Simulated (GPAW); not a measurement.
# BaTiO3: what the settings do to the optical spectrum

Settings are changed, step by step, from a base run on BaTiO3.

Main program and level: GPAW 26.7.0; DFT, LDA, plane-wave PAW (GPAW data sets), scalar-relativistic, RPA, optical limit.

### Step 1. Starting point

The structure is cubic, space group Pm-3m (No. 221). The conventional cell has a = 4.006 Å, b = 4.006 Å, c = 4.006 Å, α = 90.00°, β = 90.00°, γ = 90.00°. Nearest to Ba lie 12 O at 2.83 Å. Nearest to Ti lie 6 O at 2.00 Å. Nearest to O lie 2 Ti at 2.00 Å and 4 Ba at 2.83 Å. Farther neighbours and most contacts between anions are not listed.

As a file:

```cif
data_structure
_symmetry_space_group_name_H-M 'P 1'
_symmetry_Int_Tables_number 1
_cell_length_a 4.0060
_cell_length_b 4.0060
_cell_length_c 4.0060
_cell_angle_alpha 90.000
_cell_angle_beta 90.000
_cell_angle_gamma 90.000
_cell_volume 64.29
loop_
_atom_site_label
_atom_site_type_symbol
_atom_site_fract_x
_atom_site_fract_y
_atom_site_fract_z
_atom_site_occupancy
Ba1 Ba 0.50000 0.50000 0.50000 1
Ti2 Ti 0.00000 0.00000 0.00000 1
O3 O 0.00000 0.00000 0.50000 1
O4 O 0.00000 0.50000 0.00000 1
O5 O 0.50000 0.00000 0.00000 1
```

### Step 2. Ground state

The self-consistent density comes first; it also tells whether there is a gap, which decides the occupations and the need for a Drude term.

This step: DFT, LDA, plane-wave PAW (GPAW data sets), scalar-relativistic, ground state (GPAW 26.7.0).

gs.py reads:

```python
from ase import Atoms
from ase.dft.bandgap import bandgap
from gpaw import GPAW, PW, FermiDirac

atoms = Atoms(['Ba', 'Ti', 'O', 'O', 'O'],
              cell=[[4.006000000000, 0.000000000000, 0.000000000000],
                    [0.000000000000, 4.006000000000, 0.000000000000],
                    [0.000000000000, 0.000000000000, 4.006000000000]],
              scaled_positions=[[0.500000000000, 0.500000000000, 0.500000000000],
                                [0.000000000000, 0.000000000000, 0.000000000000],
                                [0.000000000000, 0.000000000000, 0.500000000000],
                                [0.000000000000, 0.500000000000, 0.000000000000],
                                [0.500000000000, 0.000000000000, 0.000000000000]],
              pbc=[True, True, True])
atoms.calc = GPAW(mode=PW(500), xc='LDA', kpts={'size': (6, 6, 6), 'gamma': True},
                  occupations=FermiDirac(0.05), maxiter=150, txt='gs.txt')
print('energy (eV)', atoms.get_potential_energy())
print('Fermi level (eV)', atoms.calc.get_fermi_level())
print('valence electrons', atoms.calc.get_number_of_electrons())
print('gap (eV)', bandgap(atoms.calc, output=None)[0])
print('direct gap (eV)', bandgap(atoms.calc, direct=True, output=None)[0])
atoms.calc.write('gs.gpw')
```

On the command line:

```bash
$ OMP_NUM_THREADS=1 python gs.py
```

Numbers of over 12 decimals in the logs are rounded to 6 here.

Output:

```text
__  _  _
 | _ |_)|_||  |
 |__||  | ||/\| - 26.7.0

Versions:
  Python: 3.12.14
  ASE:    3.29.0
  Numpy:  2.5.5
  Scipy:  1.18.1
  Libxc:  7.0.0

Input parameters:
  mode=PW(ecut=500.0),
  kpts=MonkhorstPack(size=(6, 6, 6), gamma=True),
  maxiter=150,
  occupations=Occupations(name='fermi-dirac', width=0.05, fixmagmom=False),
  xc=XC(name='LDA')

Diagonalizing LCAO Hamiltonian
Converting LCAO to pw mode
   .---------.
[...]
|         26 |        12.200 |     0.000 |
|         27 |        14.435 |     0.000 |

Gap: 1.692 eV
Transition (v -> c):
  (s=0, k=19, n=19, [0.50, 0.50, 0.50]) -> (s=0, k=0, n=20, [0.00, 0.00, 0.00])
Direct/indirect transitions are different
Direct gap: 1.825 eV
Transition at: (s=0, k=0, n=19, [0.00, 0.00, 0.00])

--- standard output ---
energy (eV) -42.390566
Fermi level (eV) 8.129129
valence electrons 40.0
gap (eV) 1.692037
direct gap (eV) 1.825307
[key lines of the parts left out:]
Converged in 10 steps
Free energy:     -42.390566
dipole moment: (-35.473197, -35.473197, -35.473197)  # |e|*Ang
```

It took 31 s on 1 thread of Arm Neoverse N1, shared host; peak memory 0.16 GiB.

Read-outs, printed or worked out from the files:

- energy: -42.39 eV
- Fermi energy: 8.129 eV
- gap on the k-mesh: 1.692 eV
- direct gap on the mesh: 1.825 eV
- electrons: 40

There is a gap, 1.69 eV on this mesh (points off the mesh can give less), so no carriers' term is needed.

### Step 3. Bands for the response

The response needs many more empty bands than the density does.

This step: DFT, LDA, plane-wave PAW (GPAW data sets), scalar-relativistic, bands at fixed density (GPAW 26.7.0).

nscf.py reads:

```python
from ase.dft.bandgap import bandgap
from gpaw import GPAW, FermiDirac

calc = GPAW('gs.gpw').fixed_density(kpts={'size': (8, 8, 8), 'gamma': True}, nbands=49, convergence={'bands': 43},
                                    occupations=FermiDirac(0.001), txt='nscf.txt')
print('gap (eV)', bandgap(calc, output=None)[0])
print('direct gap (eV)', bandgap(calc, direct=True, output=None)[0])
print('top band over the Fermi level (eV)', min(calc.get_eigenvalues(kpt=k)[42] for k in range(len(calc.get_ibz_k_points()))) - calc.get_fermi_level())
calc.write('full.gpw', mode='all')
```

On the command line:

```bash
$ OMP_NUM_THREADS=1 python nscf.py
```

Output:

```text
Diagonalizing LCAO Hamiltonian
Converting LCAO to pw mode
convergence criteria:
- Maximum integral of absolute [eigenst]ate change: 4e-08 eV^2 / valence electron
maximum number of iterations: 150

SCF iterations
|iter     |      energy | eigst |  dens |
|iter:   1||             | +3.01 |       |
|iter:   2||             | +1.82 |       |
|iter:   3||             | +0.83 |       |
[...]
|iter:   8||             | -5.34 |       |
|iter:   9||             | -6.45 |       |
|iter:  10||             | -7.44c|       |
SCF steps: 10
  __  _  _
 | _ |_)|_||  |
 |__||  | ||/\| - 26.7.0

Versions:
  Python: 3.12.14
  ASE:    3.29.0
  Numpy:  2.5.5
  Scipy:  1.18.1
  Libxc:  7.0.0

Input parameters:
  mode=PW(ecut=500.0),
  convergence={'bands': 43},
  gpts=array([21, 21, 21]),
  kpts=MonkhorstPack(size=(8, 8, 8), gamma=True),
  maxiter=150,
  nbands=49,
  occupations=Occupations(name='fermi-dirac', width=0.001, fixmagmom=False),
  parallel={},
  xc=XC(name='LDA')

--- standard output ---
gap (eV) 1.692037
direct gap (eV) 1.825307
top band over the Fermi level (eV) 19.931684
```

Run time: 83 s. Hardware: 1 thread; peak memory 0.22 GiB.

### Step 4. Dielectric function, RPA

Local fields let the induced charge screen the field inside the cell, which as a rule lowers ε, most along directions where the density is uneven.

This step: DFT, LDA, plane-wave PAW (GPAW data sets), scalar-relativistic, RPA, optical limit (GPAW 26.7.0).

df.py reads:

```python
from gpaw.response.df import DielectricFunction

df = DielectricFunction('full.gpw', frequencies={'type': 'nonlinear', 'domega0': 0.03, 'omega2': 8},
                        ecut=80,
                        eta=0.15,
                        nbands=43,
                        txt='df.txt')
for direction in ['x']:
    df.get_dielectric_function(xc='RPA', direction=direction, filename=f'df_{direction}.csv')
```

On the command line:

```bash
$ OMP_NUM_THREADS=1 python df.py
```

Output:

```text
Using integrator: PointIntegrator
NonLinearFrequencyDescriptor(from 0.000 to 79.533 eV, 519 points)
Nonperiodic BCs:  [False False False]
Using integrator: PointIntegrator
NonLinearFrequencyDescriptor(from 0.000 to 79.533 eV, 519 points)
Nonperiodic BCs:  [False False False]

Calculating chi0 body with:
    Ground state adapter containing:
    Number of spins: 1
    Number of kpoints: 512
    Number of irreducible kpoints: 35
    Number of completely occupied states: 20
    Number of partially occupied states: 20

    Linear response parametrization:
    q_c: [0.0, 0.0, 0.0]
[...]
Calculating chi0 optical extensions with:
    Ground state adapter containing:
    Number of spins: 1
    Number of kpoints: 512
    Number of irreducible kpoints: 35
    Number of completely occupied states: 20
    Number of partially occupied states: 20

    Linear response parametrization:
    Number of frequency points: 519
    Planewave cutoff: 80.0
    Number of bands: 43
    Number of planewaves: 93
    Broadening (eta): 0.15
Integrating chi0 head and wings.

Symmetries of q_c:
    Direct symmetries (Uq -> q): 48
    Indirect symmetries (TUq -> q): 0
In total 48 allowed symmetries.

35 groups of equivalent kpoints. 93.1640625% reduction.

Integral kind: spectral function wings
```

The job ended after 24 s (1 thread; peak memory 0.48 GiB).

This step gave:

| Property | Result |
| --- | --- |
| electronic dielectric constant ε∞, mean over x, y and z (by symmetry where fewer were run) | 6.225 |
| main peak of Im epsilon, first axis | 3.962 eV |
| centre of weight of the strongest loss peak in the window | 13.09 eV |

The Im ε, E ∥ x has structure finer than the step of the table below, so its rows give means over 1 eV, whole bins alone (the curve runs from 0 to 19.8 eV). Peaks (eV: height): 4.0: 7.25, 7.3: 4.81, 9.0: 4.85.

Values under the direct gap are tails of Lorentzian lines. The Im ε, E ∥ x by photon energy; means over each step:

| photon energy (eV) | Im ε, E ∥ x |
| --- | --- |
| 1 | 0.109 |
| 2 | 0.962 |
| 3 | 3.73 |
| 4 | 6.32 |
| 5 | 3.74 |
| 6 | 2.98 |
| 7 | 4.23 |
| 8 | 4.03 |
| 9 | 4.30 |
| 10 | 3.80 |
| 11 | 2.82 |
| 12 | 1.90 |
| 13 | 1.03 |
| 14 | 0.939 |
| 15 | 1.18 |
| 16 | 1.25 |
| 17 | 1.51 |
| 18 | 1.63 |
| 19 | 1.56 |

### Step 5. ALDA kernel

The adiabatic LDA kernel adds short-range exchange and correlation to the response; in crystals it binds no excitons.

This step: DFT, LDA, plane-wave PAW (GPAW data sets), scalar-relativistic, linear-response TDDFT with the ALDA kernel, optical limit (GPAW 26.7.0).

df.py: that of step 4 with these lines changed.

```diff
@@ -8,2 +8,2 @@
 for direction in ['x']:
-    df.get_dielectric_function(xc='RPA', direction=direction, filename=f'df_{direction}.csv')
+    df.get_dielectric_function(xc='ALDA', direction=direction, filename=f'df_{direction}.csv')
```

On the command line:

```bash
$ OMP_NUM_THREADS=1 python df.py
```

Output:

```text
Using integrator: PointIntegrator
NonLinearFrequencyDescriptor(from 0.000 to 79.533 eV, 519 points)
Nonperiodic BCs:  [False False False]
Using integrator: PointIntegrator
NonLinearFrequencyDescriptor(from 0.000 to 79.533 eV, 519 points)
Nonperiodic BCs:  [False False False]

Calculating chi0 body with:
    Ground state adapter containing:
    Number of spins: 1
    Number of kpoints: 512
    Number of irreducible kpoints: 35
    Number of completely occupied states: 20
    Number of partially occupied states: 20

    Linear response parametrization:
    q_c: [0.0, 0.0, 0.0]
[...]
Calculating chi0 optical extensions with:
    Ground state adapter containing:
    Number of spins: 1
    Number of kpoints: 512
    Number of irreducible kpoints: 35
    Number of completely occupied states: 20
    Number of partially occupied states: 20

    Linear response parametrization:
    Number of frequency points: 519
    Planewave cutoff: 80.0
    Number of bands: 43
    Number of planewaves: 93
    Broadening (eta): 0.15
Integrating chi0 head and wings.

Symmetries of q_c:
    Direct symmetries (Uq -> q): 48
    Indirect symmetries (TUq -> q): 0
In total 48 allowed symmetries.

35 groups of equivalent kpoints. 93.1640625% reduction.

Integral kind: spectral function wings
```

Wall time 33 s (1 thread); peak memory 1.4 GiB.

This step gave:

| Item | Value |
| --- | --- |
| electronic dielectric constant ε∞, mean over x, y and z (by symmetry where fewer were run) | 6.353 |
| main peak of Im epsilon, first axis | 3.952 eV |
| centre of weight of the strongest loss peak in the window | 12.97 eV |

The runs together. The Im ε by photon energy; read off at these points:

| photon energy (eV) | base run | ALDA kernel |
| --- | --- | --- |
| 0.00 | 0 | 0 |
| 0.50 | 0.0409 | 0.0420 |
| 1.00 | 0.0979 | 0.101 |
| 1.50 | 0.234 | 0.240 |
| 2.00 | 0.893 | 0.915 |
| 2.50 | 2.25 | 2.31 |
| 3.00 | 3.69 | 3.82 |
| 3.30 | 5.21 | 5.38 |
| 3.50 | 4.45 | 4.60 |
| 3.94 | 7.25 | 7.48 |
| 4.00 | 7.23 | 7.44 |
| 4.50 | 5.41 | 5.43 |
| 5.00 | 3.78 | 3.76 |
| 5.50 | 2.77 | 2.74 |
| 6.00 | 3.13 | 3.15 |
| 6.50 | 3.23 | 3.39 |
| 7.00 | 4.32 | 4.56 |
| 7.27 | 4.81 | 5.08 |
| 7.50 | 4.24 | 4.52 |
| 8.00 | 3.71 | 4.08 |
| 8.50 | 4.31 | 4.60 |
| 9.00 | 4.83 | 4.94 |
| 9.50 | 3.74 | 3.78 |
| 10.00 | 3.80 | 3.80 |
| 10.50 | 3.83 | 3.66 |
| 11.00 | 2.63 | 2.54 |
| 11.50 | 2.35 | 2.22 |
| 12.00 | 1.84 | 1.72 |
| 12.50 | 1.35 | 1.30 |
| 13.00 | 0.985 | 0.971 |
| 13.50 | 0.841 | 0.857 |
| 14.00 | 0.910 | 0.945 |
| 14.50 | 1.03 | 1.06 |
| 15.00 | 1.18 | 1.21 |
| 15.50 | 1.11 | 1.18 |
| 16.00 | 1.27 | 1.38 |
| 16.50 | 1.37 | 1.53 |
| 17.00 | 1.63 | 1.76 |
| 17.50 | 1.51 | 1.58 |
| 18.00 | 1.77 | 1.93 |
| 18.50 | 1.60 | 1.73 |
| 19.00 | 1.52 | 1.75 |
| 19.50 | 1.63 | 2.09 |

ε∞ goes from 6.23 to 6.35, the main peak goes from 3.96 to 3.95 eV and the centre of weight of the strongest loss peak goes from 13.1 to 13.0 eV, at about the same cost with the bands' step included (this step alone took 33 s, against 24 s).

The most distinct maxima of the Im ε (base run) lie at 3.98, 7.27 and 9.02 eV, the highest at 3.98 eV. 

### Step 6. Broadening, 0.3 eV

The broadening is typed; it stands in for lifetimes and for the finite mesh, and it sets peak heights.

This step: DFT, LDA, plane-wave PAW (GPAW data sets), scalar-relativistic, RPA, optical limit (GPAW 26.7.0).

df.py reads:

```python
from gpaw.response.df import DielectricFunction

df = DielectricFunction('full.gpw', frequencies={'type': 'nonlinear', 'domega0': 0.03, 'omega2': 8},
                        ecut=80,
                        eta=0.3,
                        nbands=43,
                        txt='df.txt')
for direction in ['x']:
    df.get_dielectric_function(xc='RPA', direction=direction, filename=f'df_{direction}.csv')
```

On the command line:

```bash
$ OMP_NUM_THREADS=1 python df.py
```

Output:

```text
Using integrator: PointIntegrator
NonLinearFrequencyDescriptor(from 0.000 to 79.533 eV, 519 points)
Nonperiodic BCs:  [False False False]
Using integrator: PointIntegrator
NonLinearFrequencyDescriptor(from 0.000 to 79.533 eV, 519 points)
Nonperiodic BCs:  [False False False]

Calculating chi0 body with:
    Ground state adapter containing:
    Number of spins: 1
    Number of kpoints: 512
    Number of irreducible kpoints: 35
    Number of completely occupied states: 20
    Number of partially occupied states: 20

    Linear response parametrization:
    q_c: [0.0, 0.0, 0.0]
[...]
Calculating chi0 optical extensions with:
    Ground state adapter containing:
    Number of spins: 1
    Number of kpoints: 512
    Number of irreducible kpoints: 35
    Number of completely occupied states: 20
    Number of partially occupied states: 20

    Linear response parametrization:
    Number of frequency points: 519
    Planewave cutoff: 80.0
    Number of bands: 43
    Number of planewaves: 93
    Broadening (eta): 0.3
Integrating chi0 head and wings.

Symmetries of q_c:
    Direct symmetries (Uq -> q): 48
    Indirect symmetries (TUq -> q): 0
In total 48 allowed symmetries.

35 groups of equivalent kpoints. 93.1640625% reduction.

Integral kind: spectral function wings
```

The job ended after 24 s (1 thread; peak memory 0.48 GiB).

Read-outs, printed or worked out from the files:

```
electronic dielectric constant ε∞, mean over x, y and z (by symmetry where fewer were run) : 6.208
main peak of Im epsilon, first axis                                                        : 4.045 eV
centre of weight of the strongest loss peak in the window                                  : 13.18 eV
```

The Im ε has structure finer than the step of the table below, so its rows give means over 1 eV, whole bins alone (the curve runs from 0 to 19.8 eV). Peaks (eV: height): base run 4.0: 7.25, 7.3: 4.81, 9.0: 4.85; broadening, 0.3 eV 4.0: 6.18, 9.0: 4.34.

The runs together. Im ε against photon energy; means over each step:

| photon energy (eV) | base run | broadening, 0.3 eV |
| --- | --- | --- |
| 1 | 0.109 | 0.209 |
| 2 | 0.962 | 1.12 |
| 3 | 3.73 | 3.54 |
| 4 | 6.32 | 5.66 |
| 5 | 3.74 | 3.81 |
| 6 | 2.98 | 3.11 |
| 7 | 4.23 | 4.01 |
| 8 | 4.03 | 3.99 |
| 9 | 4.30 | 4.14 |
| 10 | 3.80 | 3.65 |
| 11 | 2.82 | 2.80 |
| 12 | 1.90 | 1.91 |
| 13 | 1.03 | 1.14 |
| 14 | 0.939 | 1.01 |
| 15 | 1.18 | 1.19 |
| 16 | 1.25 | 1.28 |
| 17 | 1.51 | 1.49 |
| 18 | 1.63 | 1.61 |
| 19 | 1.56 | 1.60 |

ε∞ goes from 6.23 to 6.21, the main peak goes from 3.96 to 4.05 eV and the centre of weight of the strongest loss peak goes from 13.1 to 13.2 eV, at about the same cost with the bands' step included (this step alone took 24 s, against 24 s).

[end of part 1 of 2]

[Machine, clock and banner lines and Python warnings are left out of the logs.]

[Logs are printed without paths, hosts, clocks, repeated set-up lines and the standing remarks that a program may print on its own settings, such as how far it seeks lower states.]

[Hosts, paths, dates, database ids (printed as entryN), source tags and the programs' standing remarks are cut or masked in the printed files.]
